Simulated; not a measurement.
# AgI (Iodargyrite): accuracy against cost in an optics calculation

Aim: the cheapest settings that give the static response of AgI (Iodargyrite) within 1 % of the best run.

Program: an electronic-structure code. Level of theory: DFT, PBE, plane-wave PAW, default files, scalar-relativistic, independent-particle optical response without local fields. Results are calculated unless marked as measured.

The database entry behind the starting cell is an old determination (1935), so it need not match the best structure at ambient conditions.

## (1) The starting structure

Symmetry: P6_3mc, No. 186, hexagonal system. Conventional cell: a = 4.590 Å, b = 4.590 Å, c = 7.520 Å, α = 90.00°, β = 90.00°, γ = 120.00°. Nearest to I lie 4 Ag at 2.78 to 2.82 Å. Nearest to Ag lie 4 I at 2.78 to 2.82 Å. Farther neighbours and most contacts between anions are not listed.

## (2) Ground state and bands

First the ground state: is it a metal or has it a gap?

input.yaml reads:

```yaml
crystal:
  lattice:
    - [4.59, 0.0, 0.0]
    - [-2.295, 3.9750566034, 0.0]
    - [0.0, 0.0, 7.52]
  atoms:
    - { symbol: I, position: [0.3333333333, 0.6666666667, 0.5] }
    - { symbol: I, position: [0.6666666667, 0.3333333333, 0.0] }
    - { symbol: Ag, position: [0.3333333333, 0.6666666667, 0.13] }
    - { symbol: Ag, position: [0.6666666667, 0.3333333333, 0.63] }
kpoints:
  mp_grid: { grid: [6, 6, 3] }
  band_path:
    path:
      - [[0.0, 0.0, 0.0], [0.5, 0.0, 0.0], [0.33333333, 0.33333333, 0.0], [0.0, 0.0, 0.0], [0.0, 0.0, 0.5], [0.5, 0.0, 0.5], [0.33333333, 0.33333333, 0.5], [0.0, 0.0, 0.5]]
      - [[0.5, 0.0, 0.5], [0.5, 0.0, 0.0]]
      - [[0.33333333, 0.33333333, 0.0], [0.33333333, 0.33333333, 0.5]]
    npoints: 5
scf:
  occupations: { method: fermi_dirac, width: 0.05 }
  n_extra_bands: 8
hamiltonian:
  xc: pbe
  pseudopotentials: { kind: paw }
output:
  forces: true
  stress: true
  populations: true
  write_bands: true
```

On the command line:

```
dft run input.yaml --threads 4 --pin off --max-ram 8192MiB --backend cpu --events-out ev --progress --plain --runs-dir out
```

Output:

```text
[...]
Crystal: 4 atoms, lattice volume = 137.206 Å³
Basis set: ecut = 420 eV, 2731 PW (Γ), exchange–correlation on 64×64×108 points (8 copies of the dense FFT grid, shifted against one another)
Bands: 44, of which v1, the nominal top of the filled ones, is band 36 counted from 1 (35 counted from 0)
[...]
Space group: P63mc (ITA 186), of the structure as read, at distance tolerance 5.2e-5 Å
k-points: 14 of 108 (time reversal used)
[...]
preconditioner: auto → Resta (q_TF=auto, 2.450 Å⁻¹)  ε∞=4.9  [insulator: Δε(μ)=1.371 eV  Ē_g=9.638 eV  σ=0.050 eV  W_gap=1.00  n_scr=34 (ndim 8)  ℏωp=19.0 eV  f_vac=0.219  D(μ)=0.00/eV (n_scr^D=0)  ε∞_Penn≈4.9]
[...]
SCF 1 converged in 7 iterations: F = -30207.962303 eV  dr2 = 5.12e-8
[...]
SCF converged after 7 iterations
Free energy (F): -30207.962303 eV
[...]
Fermi energy:    7.487984 eV
[...]
```

Elapsed: 4.9 s, on 4 threads of Arm Neoverse V2, shared host; peak memory 0.54 GiB.

There is a gap, 1.38 eV on the path, so no carriers' term is needed. The cell is left with a pressure of 1.8 GPa and forces up to 0.08 eV/Å, as it stands unrelaxed at this level.

## (3) Spectrum

The spectrum is a sum over vertical transitions between filled and empty bands at the fixed density, so many empty bands are needed.

input.yaml, the sections that differ from step 2:

```yaml
kpoints:
  mp_grid: { grid: [6, 6, 3] }
scf:
  occupations: { method: fixed }
output:
  optics:
    e_range: [0, 15]
    de: 0.05
    sigma: 0.15
    nscf_kmesh: { grid: [9, 9, 5] }
    bands: { spectra_wanted_up_to: 15 }
# crystal, hamiltonian: as in step 2
```

Output:

```text
[...]
Crystal: 4 atoms, lattice volume = 137.206 Å³
Basis set: ecut = 420 eV, 2731 PW (Γ)
Bands: 44, of which v1, the nominal top of the filled ones, is band 36 counted from 1 (35 counted from 0)
[...]
k-points: 14 of 108 (time reversal used)
[...]
SCF 1 converged in 11 iterations: F = -30207.962313 eV  dr2 = 4.97e-12
[...]
SCF converged after 11 iterations
Free energy (F): -30207.962313 eV
[...]
Fermi energy:    6.773353 eV
[...]
(head of the table of spectra)
# eps_inf(xx yy zz) = 5.608032 5.608032 5.744758
# eps_inf_bands = all
# eps_inf_summed_bands(xx yy zz) = 5.457133 5.457133 5.594468
# eps_inf_completed(xx yy zz) = 5.608032 5.608032 5.744758
# k_sum = mesh_cells
# eps2_relative_error = 0.0008
# eps_inf_relative_error = 0.0038
# f_sum_n_eff(xx yy zz) = 32.591703 32.591703 32.620668 of n_electrons = 72.000000
# f_sum_n_eff_momentum_only(xx yy zz) = 19.298972 19.298972 19.381568
# n_bands = 80
# n_bands_set_by = photon_energy
# valid_up_to_ev = 23.411894
# evaluated_top_ev = 115.850000
# all_electron_strengths = true
# band_completion = completed
# lanczos_steps = 8
# wanted_up_to_ev = 15.000000
# change_inside_cells = 0.0004 (estimated)
```

Wall time 66 s (4 threads); peak memory 1.6 GiB; 4.3 min of CPU time.

The Im ε has structure finer than the step of the table below, so its rows give means over 0.5 eV, whole bins alone (the curve runs from 0 to 15 eV). Peaks (eV: height): E ∥ x or y 6.05: 9.19; E ∥ z 4.20: 6.41, 6.10: 9.39, 7.10: 8.20.

The Im ε by photon energy; means over each step:

| photon energy (eV) | E ∥ x or y | E ∥ z |
| --- | --- | --- |
| 0.5 | 0 | 0 |
| 1.0 | 0.00477 | 0.00264 |
| 1.5 | 0.521 | 0.510 |
| 2.0 | 1.03 | 1.16 |
| 2.5 | 1.20 | 1.37 |
| 3.0 | 1.53 | 1.65 |
| 3.5 | 2.77 | 2.31 |
| 4.0 | 4.26 | 4.97 |
| 4.5 | 4.31 | 5.72 |
| 5.0 | 4.29 | 4.46 |
| 5.5 | 4.97 | 4.54 |
| 6.0 | 8.15 | 8.30 |
| 6.5 | 7.39 | 6.84 |
| 7.0 | 7.78 | 7.70 |
| 7.5 | 6.42 | 6.64 |
| 8.0 | 4.46 | 4.35 |
| 8.5 | 2.58 | 2.75 |
| 9.0 | 2.89 | 3.17 |
| 9.5 | 2.16 | 2.41 |
| 10.0 | 1.87 | 1.71 |
| 10.5 | 1.68 | 1.58 |
| 11.0 | 1.40 | 1.20 |
| 11.5 | 1.25 | 1.13 |
| 12.0 | 0.994 | 1.00 |
| 12.5 | 0.963 | 0.931 |
| 13.0 | 0.957 | 0.917 |
| 13.5 | 0.843 | 0.830 |
| 14.0 | 0.906 | 0.971 |
| 14.5 | 0.953 | 1.06 |

## (4) K-mesh of the sum at mesh points

A plain sum over mesh points converges slowly, because sharp features of the joint density of states are sampled at few places.

input.yaml: that of step 3 with these lines changed.

```diff
@@ -22,3 +22,4 @@
     sigma: 0.15
-    nscf_kmesh: { grid: [9, 9, 5] }
+    nscf_kmesh: { grid: [4, 4, 2] }
+    kdotp_interpolation: "off"
     bands: { spectra_wanted_up_to: 15 }
```

The other runs of the series differ from it in this setting alone.

| k-mesh of the sum at mesh points | electronic dielectric constant ε∞, mean over x, y and z (by symmetry where fewer were run) | against the last (%) | curve against the last (%) | time | memory (GiB) |
| --- | --- | --- | --- | --- | --- |
| 4×4×2 | 6.855 | +21.24 | 44.0 | 7 s | 0.55 |
| 5×5×3 | 6.099 | +7.86 | 25.8 | 8.7 s | 0.56 |
| 6×6×3 | 5.911 | +4.54 | 18.8 | 10 s | 0.59 |
| 8×8×5 | 5.7 | +0.81 | 11.8 | 18 s | 0.73 |
| 11×11×6 | 5.663 | +0.15 | 6.6 | 35 s | 1.2 |
| 15×15×8 | 5.654 | +0.00 | 0.0 | 71 s | 2.1 |

The curve's departure is the area between Im ε of a run and of the last, over the area under the last, as far as both reach. Times are for 4 threads of Arm Neoverse V2, shared host.

The Im ε, E ∥ x or y has structure finer than the step of the table below, so its rows give means over 0.25 eV, whole bins alone (the curve runs from 0 to 15 eV). Peaks (eV: height): 4×4×2 1.400: 10.6, 3.100: 10.9, 4.350: 12.4, 4.950: 9.58, 5.750: 7.53, 6.150: 9.77, 6.550: 9.14; 8×8×5 2.000: 1.89, 2.500: 2.05, 3.300: 3.92, 4.000: 6.44, 4.850: 5.66, 6.050: 9.53, 7.100: 8.42; 15×15×8 4.050: 4.96, 6.050: 9.21, 7.100: 8.19.

The runs together, line E ∥ x or y. Im ε, E ∥ x or y against photon energy; means over each step:

| photon energy (eV) | 4×4×2 | 8×8×5 | 15×15×8 |
| --- | --- | --- | --- |
| 0.75 | 3.2e-5 | 0 | 0 |
| 1.00 | 0.137 | 0.0137 | 0.00243 |
| 1.25 | 5.62 | 0.562 | 0.109 |
| 1.50 | 5.66 | 0.569 | 0.476 |
| 1.75 | 0.141 | 0.399 | 0.992 |
| 2.00 | 3.4e-5 | 1.58 | 0.941 |
| 2.25 | 0 | 0.718 | 1.22 |
| 2.50 | 1.7e-4 | 1.71 | 1.08 |
| 2.75 | 0.327 | 0.943 | 1.42 |
| 3.00 | 7.04 | 1.15 | 1.40 |
| 3.25 | 4.95 | 3.30 | 2.04 |
| 3.50 | 1.76 | 1.83 | 2.81 |
| 3.75 | 0.434 | 2.96 | 3.50 |
| 4.00 | 2.61 | 5.86 | 4.64 |
| 4.25 | 8.26 | 3.64 | 3.95 |
| 4.50 | 8.00 | 3.73 | 4.60 |
| 4.75 | 3.41 | 4.99 | 4.08 |
| 5.00 | 7.43 | 4.47 | 4.48 |
| 5.25 | 2.67 | 4.08 | 4.29 |
| 5.50 | 5.85 | 4.19 | 4.90 |
| 5.75 | 6.66 | 6.79 | 6.20 |
| 6.00 | 6.48 | 9.09 | 8.70 |
| 6.25 | 7.39 | 7.65 | 7.93 |
| 6.50 | 8.04 | 7.25 | 7.25 |
| 6.75 | 6.84 | 7.70 | 7.62 |
| 7.00 | 5.44 | 7.94 | 7.87 |
| 7.25 | 5.15 | 7.25 | 7.52 |
| 7.50 | 6.68 | 6.16 | 6.38 |
| 7.75 | 6.32 | 5.77 | 5.40 |
| 8.00 | 5.37 | 4.41 | 4.44 |
| 8.25 | 3.53 | 3.24 | 3.46 |
| 8.50 | 3.42 | 2.69 | 2.44 |
| 8.75 | 3.44 | 2.41 | 2.41 |
| 9.00 | 3.39 | 2.88 | 3.05 |
| 9.25 | 2.60 | 2.94 | 2.78 |
| 9.50 | 1.72 | 2.19 | 2.14 |
| 9.75 | 1.34 | 1.66 | 1.72 |
| 10.00 | 1.84 | 1.84 | 1.91 |
| 10.25 | 2.05 | 1.90 | 1.94 |
| 10.50 | 1.81 | 1.62 | 1.65 |
| 10.75 | 1.79 | 1.59 | 1.44 |
| 11.00 | 2.15 | 1.42 | 1.44 |
| 11.25 | 1.30 | 1.31 | 1.31 |
| 11.50 | 0.592 | 1.30 | 1.27 |
| 11.75 | 0.761 | 1.15 | 1.13 |
| 12.00 | 0.668 | 0.888 | 0.977 |
| 12.25 | 0.741 | 0.834 | 0.932 |
| 12.50 | 1.10 | 1.02 | 0.957 |
| 12.75 | 0.944 | 1.14 | 0.994 |
| 13.00 | 1.02 | 0.979 | 0.974 |
| 13.25 | 0.675 | 0.810 | 0.874 |
| 13.50 | 0.774 | 0.833 | 0.827 |
| 13.75 | 1.02 | 0.845 | 0.871 |
| 14.00 | 1.23 | 0.904 | 0.911 |
| 14.25 | 1.06 | 0.938 | 0.917 |
| 14.50 | 0.911 | 0.997 | 0.942 |
| 14.75 | 0.802 | 0.965 | 1.03 |

From 8×8×5 on, the result stays within 1 % of the last run, at 25 % of its time. The curve still moves by 7 % between the last two runs.

## (5) K-mesh with k·p interpolation

Interpolation inside the mesh's cells should converge on much coarser meshes.

input.yaml: that of step 4 with these lines changed.

```diff
@@ -22,4 +22,3 @@
     sigma: 0.15
-    nscf_kmesh: { grid: [4, 4, 2] }
-    kdotp_interpolation: "off"
+    nscf_kmesh: { grid: [3, 3, 2] }
     bands: { spectra_wanted_up_to: 15 }
```

The other runs of the series differ from it in this setting alone.

| k-mesh with k·p interpolation | electronic dielectric constant ε∞, mean over x, y and z (by symmetry where fewer were run) | against the last (%) | main peak (eV) | curve against the last (%) | time | memory (GiB) |
| --- | --- | --- | --- | --- | --- | --- |
| 3×3×2 | 5.659 | +0.10 | 6.07 | 0.2 | 17 s | 0.93 |
| 6×6×3 | 5.654 | +0.02 | 6.07 | 0.1 | 59 s | 1.2 |
| 9×9×5 | 5.654 | +0.00 | 6.07 | 0.0 | 66 s | 1.6 |
| 12×12×6 | 5.653 | +0.00 | 6.07 | 0.0 | 1.9 min | 2.3 |

Times are for 4 threads of Arm Neoverse V2, shared host.

The runs together, line E ∥ x or y. The Im ε, E ∥ x or y by photon energy; read off at these points:

| photon energy (eV) | 3×3×2 | 9×9×5 | 12×12×6 |
| --- | --- | --- | --- |
| 1.0 | 5.1e-5 | 5.3e-5 | 5.3e-5 |
| 1.5 | 0.564 | 0.564 | 0.564 |
| 2.0 | 1.04 | 1.04 | 1.04 |
| 2.5 | 1.19 | 1.20 | 1.20 |
| 3.0 | 1.49 | 1.50 | 1.50 |
| 3.5 | 2.83 | 2.84 | 2.84 |
| 4.0 | 4.62 | 4.63 | 4.63 |
| 4.5 | 4.44 | 4.45 | 4.45 |
| 5.0 | 4.30 | 4.29 | 4.29 |
| 5.5 | 4.78 | 4.77 | 4.77 |
| 6.0 | 8.92 | 8.91 | 8.92 |
| 6.5 | 7.32 | 7.32 | 7.31 |
| 7.0 | 7.98 | 7.96 | 7.96 |
| 7.5 | 6.46 | 6.44 | 6.44 |
| 8.0 | 4.58 | 4.57 | 4.57 |
| 8.5 | 2.42 | 2.41 | 2.41 |
| 9.0 | 3.08 | 3.07 | 3.07 |
| 9.5 | 2.10 | 2.09 | 2.09 |
| 10.0 | 1.90 | 1.90 | 1.90 |
| 10.5 | 1.68 | 1.68 | 1.68 |
| 11.0 | 1.43 | 1.43 | 1.42 |
| 11.5 | 1.28 | 1.27 | 1.27 |
| 12.0 | 0.984 | 0.978 | 0.977 |
| 12.5 | 0.959 | 0.957 | 0.957 |
| 13.0 | 0.971 | 0.966 | 0.966 |
| 13.5 | 0.827 | 0.824 | 0.823 |
| 14.0 | 0.917 | 0.915 | 0.914 |
| 14.5 | 0.941 | 0.940 | 0.939 |
| 15.0 | 1.09 | 1.09 | 1.09 |

Even the cheapest run, 3×3×2, lies within 1 % of the last. The whole curve is within 5 % from 3×3×2 on.

## (6) Number of bands

Each empty band adds transitions at higher energy and a little to the static response.

input.yaml: that of step 5 with these lines changed.

```diff
@@ -22,3 +22,3 @@
     sigma: 0.15
-    nscf_kmesh: { grid: [3, 3, 2] }
-    bands: { spectra_wanted_up_to: 15 }
+    nscf_kmesh: { grid: [9, 9, 5] }
+    bands: { spectra_wanted_up_to: 6 }
```

The other runs of the series differ from it in this setting alone.

| number of bands | ε∞ from the summed bands alone | against the last (%) | main peak (eV) | time | memory (GiB) |
| --- | --- | --- | --- | --- | --- |
| 52 bands | 5.333 | -5.49 | 6.07 | 44 s | 1.3 |
| 64 bands | 5.443 | -3.54 | 6.07 | 57 s | 1.5 |
| 80 bands | 5.503 | -2.47 | 6.07 | 66 s | 1.6 |
| 118 bands | 5.597 | -0.81 | 6.07 | 88 s | 1.7 |
| 184 bands | 5.642 | +0.00 | 6.07 | 2.4 min | 2 |

Times are for 4 threads of Arm Neoverse V2, shared host.

The runs together, line E ∥ x or y. The Im ε, E ∥ x or y, 52 bands = 80 bands = 184 bands by photon energy; read off at these points:

photon energy (eV), Im ε, E ∥ x or y, 52 bands = 80 bands = 184 bands and a bar:
```
    1.000       0.00 
    1.250       0.05 
    1.500       0.56 ##
    1.750       0.91 ###
    2.000       1.04 ###
    2.250       1.12 ####
    2.500       1.20 ####
    2.750       1.31 ####
    3.000       1.50 #####
    3.250       1.92 ######
    3.500       2.84 #########
    3.750       3.53 ############
    4.000       4.63 ###############
    4.250       4.08 #############
    4.500       4.45 ###############
    4.750       4.29 ##############
    5.000       4.29 ##############
    5.250       4.40 ##############
    5.500       4.77 ################
    5.750       6.19 ####################
    6.000       8.91 #############################
    6.050       9.19 ##############################
    6.250       7.83 ##########################
    6.500       7.32 ########################
    6.750       7.53 #########################
    7.000       7.96 ##########################
    7.050       8.03 ##########################
    7.250       7.53 #########################
    7.500       6.44 #####################
```

From 118 bands on, the result stays within 1 % of the last run, at 61 % of its time. With the program's estimate for the higher bands added, the runs give 5.654 to 5.654, so the estimate removes most of this error.

## (7) Basis size

The basis has to describe filled and empty states alike.

input.yaml: that of step 6 with these lines changed.

```diff
@@ -17,2 +17,4 @@
   pseudopotentials: { kind: paw }
+basis:
+  ecutwfc: 230.0
 output:
@@ -23,2 +25,2 @@
     nscf_kmesh: { grid: [9, 9, 5] }
-    bands: { spectra_wanted_up_to: 6 }
+    bands: { spectra_wanted_up_to: 15 }
```

The other runs of the series differ from it in this setting alone.

| basis size | electronic dielectric constant ε∞, mean over x, y and z (by symmetry where fewer were run) | against the last (%) | main peak (eV) | curve against the last (%) | time | memory (GiB) |
| --- | --- | --- | --- | --- | --- | --- |
| 230 eV | 5.472 | -3.21 | 6.20 | 6.9 | 45 s | 1.4 |
| 290 eV | 5.628 | -0.44 | 6.09 | 0.9 | 51 s | 1.5 |
| 360 eV | 5.653 | +0.00 | 6.07 | 0.0 | 58 s | 1.5 |
| 420 eV | 5.654 | +0.01 | 6.07 | 0.0 | 66 s | 1.6 |
| 520 eV | 5.653 | +0.00 | 6.07 | 0.0 | 76 s | 1.8 |
| 670 eV | 5.653 | +0.00 | 6.07 | 0.0 | 1.7 min | 1.9 |

Times are for 4 threads of Arm Neoverse V2, shared host.

From 290 eV on, the result stays within 1 % of the last run, at 49 % of its time. The whole curve is within 5 % from 290 eV on.

## (8) K-mesh of the static perturbation run

This series holds local fields and the functional's kernel, unlike the sums above. Perturbation theory needs no empty bands, but the field response converges with the mesh more slowly than the energy.

input.yaml, the sections that differ from step 7:

```yaml
kpoints:
  mp_grid: { grid: [3, 3, 2] }
dielectric:
  field_mesh: kpoints
# crystal, scf, hamiltonian: as in step 7
# basis: removed
# output: removed
```

The other runs of the series differ from it in this setting alone.

| k-mesh of the static perturbation run | electronic dielectric constant ε∞, mean over x, y and z (by symmetry where fewer were run) | against the last (%) | time | memory (GiB) |
| --- | --- | --- | --- | --- |
| 3×3×2 | 4.802 | -7.70 | 7.1 s | 0.57 |
| 4×4×2 | 4.962 | -4.62 | 12 s | 0.66 |
| 6×6×3 | 5.147 | -1.06 | 28 s | 0.99 |
| 8×8×4 | 5.202 | +0.00 | 66 s | 1.7 |

Times are for 4 threads of Arm Neoverse V2, shared host.

The last two runs still differ by 1.1 %, so the k-mesh of the static perturbation run isn't converged to 1 % within this series.

## (9) Outcome

```
k-mesh of the sum at mesh points      : 8×8×5 (5.700, 18 s)
k-mesh with k·p interpolation         : 3×3×2 (5.659, 17 s)
number of bands                       : 118 bands (5.597, 88 s)
basis size                            : 290 eV (5.628, 51 s)
k-mesh of the static perturbation run : not converged (5.202, 66 s)
```

What this shows: Settings that hold the static response within 1 %: k-mesh of the sum at mesh points: 8×8×5; number of bands (summed bands alone): 118 bands; basis size: 290 eV; k-mesh with k·p interpolation: 3×3×2. Not converged here: k-mesh of the static perturbation run. The static response is most sensitive to the k-mesh of the sum at mesh points, where the cheapest run is off by 21.2 %. For the whole curve within 5 %: k-mesh with k·p interpolation: 3×3×2; basis size: 290 eV. Converging each setting alone doesn't prove that they hold together. Convergence concerns the numerics only. In the base spectrum excitons and phonon-assisted transitions are missing, and so are local fields; PBE gaps are as a rule too small, which pulls the onset down and ε∞ up. In the base run ε includes the program's bounded estimate of what the bands above those summed add. Spin-orbit coupling is left out although heavy atoms are present.

[Logs are printed without paths, hosts, clocks, repeated set-up lines and the standing remarks that a program may print on its own settings, such as how far it seeks lower states.]

[Hosts, paths, dates, database ids (printed as entryN), source tags and the programs' standing remarks are cut or masked in the printed files.]
